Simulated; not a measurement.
## Structural relaxation of amorphous SnO2 (72 atoms)

How does amorphous SnO2 (72 atoms) relax, and what do bonds, charges and levels look like afterwards?

Program: an electronic-structure code. Level of theory: Kohn-Sham DFT, r2SCAN, PAW (set soft_2), plane waves. Results are calculated unless marked as measured.

## Step 1: Set-up

The cell holds 72 atoms: 24 Sn and 48 O. Its edges and angles: a = 9.851 Å, b = 9.851 Å, c = 9.851 Å, α = 90.0°, β = 90.0°, γ = 90.0°. 72 atoms (24 Sn, 48 O) placed at random at 6.03 g/cm³, melted at 5000 K for 10 ps at fixed volume with the Morse and Coulomb pair potential with partial charges (Pedone, Malavasi, Menziani, Cormack and Segre, J. Phys. Chem. B 110, 11780 (2006)). Quenched from 5000 K to 300 K at 50 K/ps and fixed volume, held 10 ps at zero pressure, then minimised at fixed cell.

Limits known from the start: The quench rate of 50 K/ps is orders of magnitude faster than experiment, which tends to freeze in extra defects. The network of bonds at the start is that of the classical potential that made the cell. Sampling is at Γ alone, for a cell whose shortest periodic width is 10 Å.

## Step 2: Single point at the start

A single point comes first, to see the forces before anything moves.

The input, input.yaml:

```yaml
crystal:
  lattice:
    - [9.85089, 0.0, 0.0]
    - [0.0, 9.85089, 0.0]
    - [0.0, 0.0, 9.85089]
  atoms:
    - { symbol: Sn, position: [0.73091, 0.67318, 0.33118] }
    - { symbol: Sn, position: [0.04728, 0.22312, 0.43013] }
    - { symbol: Sn, position: [0.50768, 0.18186, 0.09938] }
    - { symbol: Sn, position: [0.77408, 0.46414, 0.57574] }
    - { symbol: Sn, position: [0.22104, 0.70104, 0.38794] }
    - { symbol: Sn, position: [0.49284, 0.71835, 0.59705] }
    - { symbol: Sn, position: [0.98468, 0.20446, 0.94124] }
    - { symbol: Sn, position: [0.20755, 0.46836, 0.74904] }
    - { symbol: Sn, position: [0.20905, 0.03665, 0.17425] }
    - { symbol: Sn, position: [0.57968, 0.99695, 0.47804] }
    - { symbol: Sn, position: [0.83051, 0.02655, 0.23922] }
    - { symbol: Sn, position: [0.98276, 0.7261, 0.11957] }
    - { symbol: Sn, position: [0.83476, 0.53879, 0.93722] }
    - { symbol: Sn, position: [0.99484, 0.69061, 0.64048] }
    - { symbol: Sn, position: [0.25344, 0.80454, 0.89346] }
    - { symbol: Sn, position: [0.36661, 0.2952, 0.43695] }
    - { symbol: Sn, position: [0.49691, 0.858, 0.12977] }
    - { symbol: Sn, position: [0.20196, 0.98672, 0.60043] }
    - { symbol: Sn, position: [0.46435, 0.54394, 0.05616] }
    - { symbol: Sn, position: [0.12007, 0.4241, 0.18047] }
    - { symbol: Sn, position: [0.79192, 0.92496, 0.87018] }
    - { symbol: Sn, position: [0.81306, 0.1384, 0.62617] }
    - { symbol: Sn, position: [0.52721, 0.3858, 0.77459] }
    - { symbol: Sn, position: [0.75446, 0.37078, 0.20368] }
    - { symbol: O, position: [0.87584, 0.54061, 0.741] }
    - { symbol: O, position: [0.5752, 0.96493, 0.2752] }
    - { symbol: O, position: [0.38038, 0.01324, 0.06401] }
    - { symbol: O, position: [0.36483, 0.37272, 0.63556] }
    - { symbol: O, position: [0.63784, 0.92114, 0.99748] }
    - { symbol: O, position: [0.36336, 0.19015, 0.2465] }
    - { symbol: O, position: [0.85472, 0.74294, 0.96438] }
    - { symbol: O, position: [0.70464, 0.17578, 0.17859] }
    - { symbol: O, position: [0.36515, 0.47575, 0.8786] }
    - { symbol: O, position: [0.89231, 0.83802, 0.71994] }
    - { symbol: O, position: [0.63076, 0.52425, 0.92389] }
    - { symbol: O, position: [0.40129, 0.91646, 0.54838] }
    - { symbol: O, position: [0.5291, 0.19048, 0.47398] }
    - { symbol: O, position: [0.09082, 0.32192, 0.81471] }
    - { symbol: O, position: [0.84589, 0.34418, 0.00032] }
    - { symbol: O, position: [0.85094, 0.82484, 0.24765] }
    - { symbol: O, position: [0.55637, 0.38317, 0.14608] }
    - { symbol: O, position: [0.66536, 0.99849, 0.66928] }
    - { symbol: O, position: [0.39174, 0.74498, 0.7579] }
    - { symbol: O, position: [0.04261, 0.06377, 0.29354] }
    - { symbol: O, position: [0.12684, 0.8542, 0.05537] }
    - { symbol: O, position: [0.86313, 0.63478, 0.48987] }
    - { symbol: O, position: [0.38438, 0.62937, 0.45817] }
    - { symbol: O, position: [0.51372, 0.23988, 0.9112] }
    - { symbol: O, position: [0.12961, 0.81066, 0.53074] }
    - { symbol: O, position: [0.23806, 0.14941, 0.49508] }
    - { symbol: O, position: [0.13209, 0.22104, 0.08149] }
    - { symbol: O, position: [0.69316, 0.30786, 0.68501] }
    - { symbol: O, position: [0.90781, 0.03348, 0.05068] }
    - { symbol: O, position: [0.13311, 0.66801, 0.80334] }
    - { symbol: O, position: [0.28142, 0.86702, 0.28121] }
    - { symbol: O, position: [0.78061, 0.0677, 0.43208] }
    - { symbol: O, position: [0.86533, 0.11052, 0.81467] }
    - { symbol: O, position: [0.2037, 0.96795, 0.79432] }
    - { symbol: O, position: [0.94553, 0.32596, 0.26239] }
    - { symbol: O, position: [0.12861, 0.54492, 0.58] }
    - { symbol: O, position: [0.30117, 0.4985, 0.15913] }
    - { symbol: O, position: [0.0329, 0.53684, 0.02967] }
    - { symbol: O, position: [0.69959, 0.46361, 0.38227] }
    - { symbol: O, position: [0.59697, 0.55147, 0.64549] }
    - { symbol: O, position: [0.08348, 0.63418, 0.26779] }
    - { symbol: O, position: [0.57158, 0.68221, 0.19796] }
    - { symbol: O, position: [0.01346, 0.08116, 0.58109] }
    - { symbol: O, position: [0.81347, 0.56586, 0.16417] }
    - { symbol: O, position: [0.63141, 0.78678, 0.47039] }
    - { symbol: O, position: [0.90185, 0.31165, 0.53445] }
    - { symbol: O, position: [0.38479, 0.7319, 0.02549] }
    - { symbol: O, position: [0.18415, 0.3613, 0.36507] }
kpoints:
  mp_grid: { grid: [1, 1, 1] }
hamiltonian:
  xc: r2scan
scf:
  occupations: { method: fermi_dirac, width: 0.025 }
output:
  forces: true
```

Command:

```console
dft run input.yaml --threads 4 --pin off --max-ram 8192MiB --backend cpu --events-out ev --progress --plain --runs-dir out
```

Numbers of over 12 decimals in the logs are rounded to 6 here.

Output:

```text
Engine: dft, aarch64-unknown-linux-gnu
Pseudopotentials: kind: paw
Pseudopotential: Sn, paw, valence charge 14, recommended cutoff 500 eV (meta_gga), Sn.paw
Pseudopotential: O, paw, valence charge 6, recommended cutoff 500 eV (meta_gga), O.paw
[... 6 lines on functional and potentials left out ...]
Crystal: 72 atoms, lattice volume = 955.931 Å³
Basis set: ecut = 500 eV, 24207 PW (Γ), exchange–correlation on 288×288×288 points (64 copies of the dense FFT grid, shifted against one another)
Bands: 384, of which v1, the nominal top of the filled ones, is band 312 counted from 1 (311 counted from 0)
Symmetry: 1 space group operations
Space group: P1 (ITA 1), of the structure as read, at distance tolerance 9.9e-5 Å
k-points: 1
[... 7 lines on functional and potentials left out ...]
Initial density: superposition of atomic densities (neutral atoms: chi_scale 0, normalization atom), corrected by the library's trained network
Initial wavefunctions: pseudopotential atomic-orbital guess
Functional: x = r2scan, c = r2scan; τ floored in thin density (d = 2e-4 eV/Å³)
SCF iter   1: F=—  HF=-172205.396593 eV  |F-HF|=—  |Δ(HF+E_count)|=         —  Δρ=1.18e-2  dr2=1.17e0  dr2_τ=3.38e0  ethr=1.77e-3  ⟨swp⟩=5.0  Hψ=1408  notcnv=0  defer=42
preconditioner: auto → Resta (q_TF=auto, 2.541 Å⁻¹)  ε∞=3.2  [insulator: Δε(μ)=0.915 eV  Ē_g=20.004 eV  σ=0.025 eV  W_gap=1.00  n_scr=250 (ndim 8)  ℏωp=30.0 eV  f_vac=0.091  D(μ)=0.00/eV (n_scr^D=0)  ε∞_Penn≈3.2]
SCF iter   2: F=—  HF=-172206.523148 eV  |F-HF|=—  |Δ(HF+E_count)|=    1.13e0  Δρ=6.62e-3  dr2=2.33e-1  dr2_τ=2.35e-2  ethr=1.88e-4  ⟨swp⟩=3.0  Hψ=633  notcnv=0  defer=64
SCF iter   3: F=—  HF=-172206.514566 eV  |F-HF|=—  |Δ(HF+E_count)|=   8.58e-3  Δρ=2.21e-3  dr2=3.95e-2  dr2_τ=5.03e-3  ethr=3.74e-5  ⟨swp⟩=3.0  Hψ=519  notcnv=0  defer=41
automatic band count: iteration 3 solves 361 bands in place of 384: the levels show a gap, and the empty bands left out lie too high to hold charge; the band table lists the bands solved (type scf.n_extra_bands for more)
SCF iter   4: F=—  HF=-172206.510871 eV  |F-HF|=—  |Δ(HF+E_count)|=   3.69e-3  Δρ=8.99e-4  dr2=6.37e-3  dr2_τ=1.28e-3  ethr=6.32e-6  ⟨swp⟩=2.0  Hψ=500  notcnv=0  defer=41
SCF iter   5: F=—  HF=-172206.510024 eV  |F-HF|=—  |Δ(HF+E_count)|=   8.47e-4  Δρ=2.16e-4  dr2=3.58e-4  dr2_τ=3.50e-5  ethr=1.02e-6  ⟨swp⟩=2.0  Hψ=510  notcnv=0  defer=41
SCF iter   6: F=—  HF=-172206.510270 eV  |F-HF|=—  |Δ(HF+E_count)|=   2.46e-4  Δρ=1.35e-4  dr2=1.56e-4  dr2_τ=2.05e-5  ethr=5.74e-8  ⟨swp⟩=2.0  Hψ=512  notcnv=0  defer=41
SCF iter   7: F=—  HF=-172206.510229 eV  |F-HF|=—  |Δ(HF+E_count)|=   4.04e-5  Δρ=3.17e-5  dr2=7.85e-6  dr2_τ=9.12e-7  ethr=2.50e-8  ⟨swp⟩=2.0  Hψ=492  notcnv=0  defer=41
SCF iter   8: F=—  HF=-172206.511368 eV  |F-HF|=—  |Δ(HF+E_count)|=   1.14e-3  Δρ=1.51e-5  dr2=2.24e-6  dr2_τ=1.96e-7  ethr=1.26e-9  ⟨swp⟩=2.0  Hψ=666  notcnv=0  defer=41
SCF iter   9: F=—  HF=-172206.511368 eV  |F-HF|=—  |Δ(HF+E_count)|=   1.82e-8  Δρ=6.25e-6  dr2=4.05e-7  dr2_τ=2.37e-8  ethr=3.58e-10  ⟨swp⟩=2.0  Hψ=485  notcnv=0  defer=41
SCF iter  10: F=-172206.511368 eV  HF=-172206.511368 eV  |F-HF|=6.43e-9  |Δ(HF+E_count)|=   1.85e-8  Δρ=1.87e-6  dr2=3.41e-8  dr2_τ=3.60e-9  ethr=1.60e-11  ⟨swp⟩=5.0  Hψ=1164  notcnv=0
SCF 1 converged in 10 iterations: F = -172206.511368 eV  dr2 = 3.41e-8
  greatest PAW one-centre occupation: 0.996 electrons in one spin orbital (limit 2), on the Sn atom at site 16 (counted from 0), in its partial waves of l = 2
SCF converged after 10 iterations
Free energy (F): -172206.511368 eV
Harris-Foulkes:  -172206.511368 eV  (|F-HF|=6.43e-9)
Internal energy: -172206.511367 eV  (E = F + TS)
E sigma→0 (E₀):  -172206.511367 eV
Entropy (-TS):   -0.000001 eV (-0.000 meV/atom)
Fermi energy:    8.298463 eV
--- Per-component energies (eV) ---
  E_band       = -2853.828759
  E_kinetic    = 13008.054448
  E_local      = -42311.396967  (includes V_loc(G=0)·N_el)
  E_nonlocal   = 1578.046518
  E_hartree    = 21421.959753
  E_xc         = -12423.350647
  E_vxc        = -7465.921644  (∫ρ·V_xc dr)
  E_paw        = -107815.663695  (= ΣΔE_a)
  E_vpaw       = -10981.151595  (= ΣTr[D̂ρ^β])
  E_aug_tail   = 0.049048  (compensation charges beyond the density's cutoff)
  E_vtau       = 474.563367  (kinetic-family band-sum trace: ∫τ·v_τ [+ j·A + Jᵃ·Aᵃ] dr)
  E_ewald      = -45680.324337
  E_core_change = 16.114512  (= ΣΔE_core)
  E_smearing   = -0.000001  (= −TS)
  E_closure    = -0.000000  (closes the sum)
  Σ components = -172206.511368   (vs F -172206.511368, Δ=0.00e0)
--- Forces (eV/Å), atoms counted from 1 ---
  atom   1  Sn    -0.34113433    -0.63903384    -0.23887241
  atom   2  Sn    -0.13813265    -0.66124859    -0.26274260
  atom   3  Sn     0.04119768     0.54366431     0.07822673
  atom   4  Sn    -0.30992059     0.60722102    -0.06115476
  atom   5  Sn     0.85335315     1.05068082    -0.06269778
  atom   6  Sn    -1.05077966     0.52793867     0.51627188
  atom   7  Sn     0.44769982     0.93309991     1.00081811
  atom   8  Sn    -0.25944905     0.63877561     0.14732261
  atom   9  Sn    -0.06947308    -0.35481685     0.84604116
  atom  10  Sn    -0.90494000    -0.17082487    -0.27468424
  atom  11  Sn     0.11081916     0.17711948    -0.32860083
  atom  12  Sn     0.48517592    -0.12900864    -0.41370211
  atom  13  Sn    -0.22854886    -0.32518782     0.15006279
  atom  14  Sn     0.23448496    -0.14986867     1.04147158
[...]
atom  71  O     -0.15043939    -0.37444506    -0.11674250
  atom  72  O      0.22161999     0.49929631     0.58557902
  max |Σ_I F_I| component: 9.31e-5 eV/Å
```

It took 24 s on 4 threads of Arm Neoverse V2, shared host; peak memory 2.5 GiB.

Numbers from this run:

```
free energy            : -172206.5114 eV
free energy per atom   : -2391.7571 eV/atom
SCF cycles             : 10
r.m.s. force component : 0.4837 eV/Å
longest force          : 1.495 eV/Å
Fermi energy           : 8.298 eV
```

The r.m.s. force component of 0.48 eV/Å sets the starting point.

Neighbours are counted within 2.52 Å (O-Sn).

Length of the force by element and coordination:

| element | coordination | atoms | mean length of the force (eV/Å) | spread | least | most |
| --- | --- | --- | --- | --- | --- | --- |
| O | all | 48 | 0.705 | 0.303 | 0.104 | 1.46 |
| O | 2 | 12 | 0.932 | 0.275 | 0.503 | 1.46 |
| O | 3 | 35 | 0.632 | 0.276 | 0.104 | 1.31 |
| O | 4 | 1 | 0.506 | 0 | 0.506 | 0.506 |
| Sn | all | 24 | 0.918 | 0.295 | 0.389 | 1.50 |
| Sn | 4 | 1 | 1.35 | 0 | 1.35 | 1.35 |
| Sn | 5 | 9 | 0.998 | 0.370 | 0.389 | 1.50 |
| Sn | 6 | 14 | 0.835 | 0.189 | 0.425 | 1.14 |

## Step 3: Relaxation

The atoms are relaxed in the fixed cell, aiming at the force tolerance of the input.

Edit input.yaml of step 2 so:

```diff
@@ -15 +15,4 @@
   forces: true
+relax:
+  f_tol: 0.05
+  max_steps: 120
```

Output:

```text
[...]
Crystal: 72 atoms, lattice volume = 955.931 Å³
Basis set: ecut = 500 eV, 24207 PW (Γ), exchange–correlation on 288×288×288 points (64 copies of the dense FFT grid, shifted against one another)
Bands: 384, of which v1, the nominal top of the filled ones, is band 312 counted from 1 (311 counted from 0)
Symmetry: 1 space group operations
[...]
k-points: 1
[...]
SCF iter   1: F=—  HF=-172205.396594 eV  |F-HF|=—  |Δ(HF+E_count)|=         —  Δρ=1.18e-2  dr2=1.17e0  dr2_τ=3.38e0  ethr=1.77e-3  ⟨swp⟩=5.0  Hψ=1408  notcnv=0  defer=42
[...]
SCF iter   7: F=-172206.511365 eV  HF=-172206.511366 eV  |F-HF|=1.12e-6  |Δ(HF+E_count)|=   2.25e-5  Δρ=3.15e-5  dr2=7.72e-6  dr2_τ=8.99e-7  ethr=1.00e-8  ⟨swp⟩=2.0  Hψ=1169  notcnv=0
SCF 1 converged in 7 iterations: F = -172206.511365 eV  dr2 = 7.72e-6
[...]
relax step   1: F+E_penalty+E_count = -172206.51136474 eV  Δ(F+E_penalty+E_count) = +0.000e0 eV  max|allowed force component| = 1.395e0 eV/Å  Δτ_max = 0.0000 Å  (7 SCF iters, dr2 threshold 6.25e-5 eV, accepted)
[... from here on, the SCF cycles and remarks between the steps are left out ...]
relax step   2: F+E_penalty+E_count = -172207.93508056 eV  Δ(F+E_penalty+E_count) = -1.424e0 eV  max|allowed force component| = 5.684e-1 eV/Å  Δτ_max = 0.1859 Å  (7 SCF iters, dr2 threshold 1.00e-4 eV, accepted)
relax step   3: F+E_penalty+E_count = -172208.25399302 eV  Δ(F+E_penalty+E_count) = -3.189e-1 eV  max|allowed force component| = 4.032e-1 eV/Å  Δτ_max = 0.0660 Å  (7 SCF iters, dr2 threshold 2.02e-5 eV, accepted)
relax step   4: F+E_penalty+E_count = -172208.47844247 eV  Δ(F+E_penalty+E_count) = -2.244e-1 eV  max|allowed force component| = 2.141e-1 eV/Å  Δτ_max = 0.2000 Å  (7 SCF iters, dr2 threshold 2.70e-5 eV, accepted)
relax step   5: F+E_penalty+E_count = -172208.54315989 eV  Δ(F+E_penalty+E_count) = -6.472e-2 eV  max|allowed force component| = 1.754e-1 eV/Å  Δτ_max = 0.2000 Å  (7 SCF iters, dr2 threshold 1.29e-5 eV, accepted)
relax step   6: F+E_penalty+E_count = -172208.60740664 eV  Δ(F+E_penalty+E_count) = -6.425e-2 eV  max|allowed force component| = 1.580e-1 eV/Å  Δτ_max = 0.2000 Å  (7 SCF iters, dr2 threshold 8.67e-6 eV, accepted)
relax step   7: F+E_penalty+E_count = -172208.66918161 eV  Δ(F+E_penalty+E_count) = -6.177e-2 eV  max|allowed force component| = 1.486e-1 eV/Å  Δτ_max = 0.1951 Å  (7 SCF iters, dr2 threshold 1.68e-5 eV, accepted)
relax step   8: F+E_penalty+E_count = -172208.68448316 eV  Δ(F+E_penalty+E_count) = -1.530e-2 eV  max|allowed force component| = 2.315e-1 eV/Å  Δτ_max = 0.2000 Å  (8 SCF iters, dr2 threshold 1.79e-5 eV, accepted)
relax step   9: F+E_penalty+E_count = -172208.70246298 eV  Δ(F+E_penalty+E_count) = -1.798e-2 eV  max|allowed force component| = 2.226e-1 eV/Å  Δτ_max = 0.0785 Å  (7 SCF iters, dr2 threshold 4.74e-5 eV, accepted)
relax step  10: F+E_penalty+E_count = -172208.72279892 eV  Δ(F+E_penalty+E_count) = -2.034e-2 eV  max|allowed force component| = 7.289e-2 eV/Å  Δτ_max = 0.1073 Å  (7 SCF iters, dr2 threshold 4.58e-5 eV, accepted)
relax step  11: F+E_penalty+E_count = -172208.72598007 eV  Δ(F+E_penalty+E_count) = -3.181e-3 eV  max|allowed force component| = 4.438e-2 eV/Å  Δτ_max = 0.0613 Å  (9 SCF iters, accepted)
[...]
SCF iter   2: F=-172208.725980 eV  HF=-172208.725980 eV  |F-HF|=4.19e-9  |Δ(HF+E_count)|=   5.59e-9  Δρ=7.13e-7  dr2=5.72e-9  dr2_τ=4.09e-10  ethr=2.83e-12  ⟨swp⟩=3.0  Hψ=847  notcnv=0
SCF 12 converged in 2 iterations: F = -172208.725980 eV  dr2 = 5.72e-9
SCF converged after 2 iterations
Free energy (F): -172208.725980 eV
[...]
Internal energy: -172208.725980 eV  (E = F + TS)
E sigma→0 (E₀):  -172208.725980 eV
Fermi energy:    8.238966 eV
[...]
--- Forces (eV/Å), atoms counted from 1 ---
  atom   1  Sn     0.00368950    -0.01481277     0.00093775
  atom   2  Sn    -0.04438213     0.00096120     0.03308427
  atom   3  Sn     0.01234968    -0.01198265    -0.02245263
  atom   4  Sn    -0.00231269    -0.00263281    -0.01887891
  atom   5  Sn    -0.01657270     0.01050976     0.00898787
  atom   6  Sn     0.00476061    -0.00249190    -0.00149554
  atom   7  Sn    -0.01468371    -0.02702566     0.00744917
  atom   8  Sn    -0.02003402     0.00915049    -0.00470948
  atom   9  Sn    -0.01685950    -0.02113797    -0.03016198
  atom  10  Sn     0.01387196    -0.01392862    -0.00561077
  atom  11  Sn    -0.01443594    -0.01728751    -0.03068203
  atom  12  Sn    -0.00418377     0.00372630     0.00794446
  atom  13  Sn     0.00362159    -0.00181957    -0.00475097
  atom  14  Sn    -0.00992717     0.00212655     0.00556601
[...]
atom  71  O     -0.01331967    -0.00210572    -0.00466443
  atom  72  O     -0.00613068    -0.00280552     0.01494633
  max |Σ_I F_I| component: 4.45e-5 eV/Å
--- Relaxed structure (11 steps of the walk, 11 accepted, 0 SCFs on fresh bases) ---
  F+E_penalty+E_count = -172208.72598007 eV   max|allowed force component| = 4.438e-2 eV/Å
  atoms:
    - { symbol: Sn, position: [0.724493, 0.672211, 0.331837] }
    - { symbol: Sn, position: [0.048661, 0.215712, 0.420102] }
    - { symbol: Sn, position: [0.501142, 0.200383, 0.090532] }
    - { symbol: Sn, position: [0.771260, 0.463922, 0.576853] }
[...]
- { symbol: O, position: [0.191437, 0.362273, 0.372081] }
```

It took 3.6 min on 4 threads; peak memory 2.5 GiB; 14 min of CPU time.

Relaxation path:

| step | energy less that of the first step (eV) | largest force component (eV/Å) |
| --- | --- | --- |
| 1 | 0.0000 | 1.3950 |
| 2 | -1.4237 | 0.5684 |
| 3 | -1.7426 | 0.4032 |
| 4 | -1.9671 | 0.2141 |
| 5 | -2.0318 | 0.1754 |
| 6 | -2.0960 | 0.1580 |
| 7 | -2.1578 | 0.1486 |
| 8 | -2.1731 | 0.2315 |
| 9 | -2.1911 | 0.2226 |
| 10 | -2.2114 | 0.0729 |
| 11 | -2.2146 | 0.0444 |

The atoms that moved most (Å):

| atom | dx | dy | dz | length |
| --- | --- | --- | --- | --- |
| O43 | -0.477 | -0.646 | -0.213 | 0.831 |
| O61 | -0.095 | 0.509 | 0.152 | 0.539 |
| O71 | 0.236 | 0.139 | -0.343 | 0.439 |
| Sn11 | -0.368 | -0.129 | -0.195 | 0.436 |
| O29 | 0.220 | 0.221 | 0.262 | 0.407 |
| Sn5 | 0.179 | -0.005 | -0.316 | 0.364 |
| O55 | 0.328 | 0.031 | -0.146 | 0.360 |
| O54 | -0.254 | -0.059 | 0.231 | 0.348 |

The relaxation changed the energy by -30.8 meV/atom, and atoms moved by 0.21 Å r.m.s., 0.83 Å at most.

(Part 1 of 2 ends here.)

[Logs are printed without paths, hosts, clocks, repeated set-up lines and the standing remarks that a program may print on its own settings, such as how far it seeks lower states.]

[Hosts, paths, dates, database ids (printed as entryN), source tags and the programs' standing remarks are cut or masked in the printed files.]
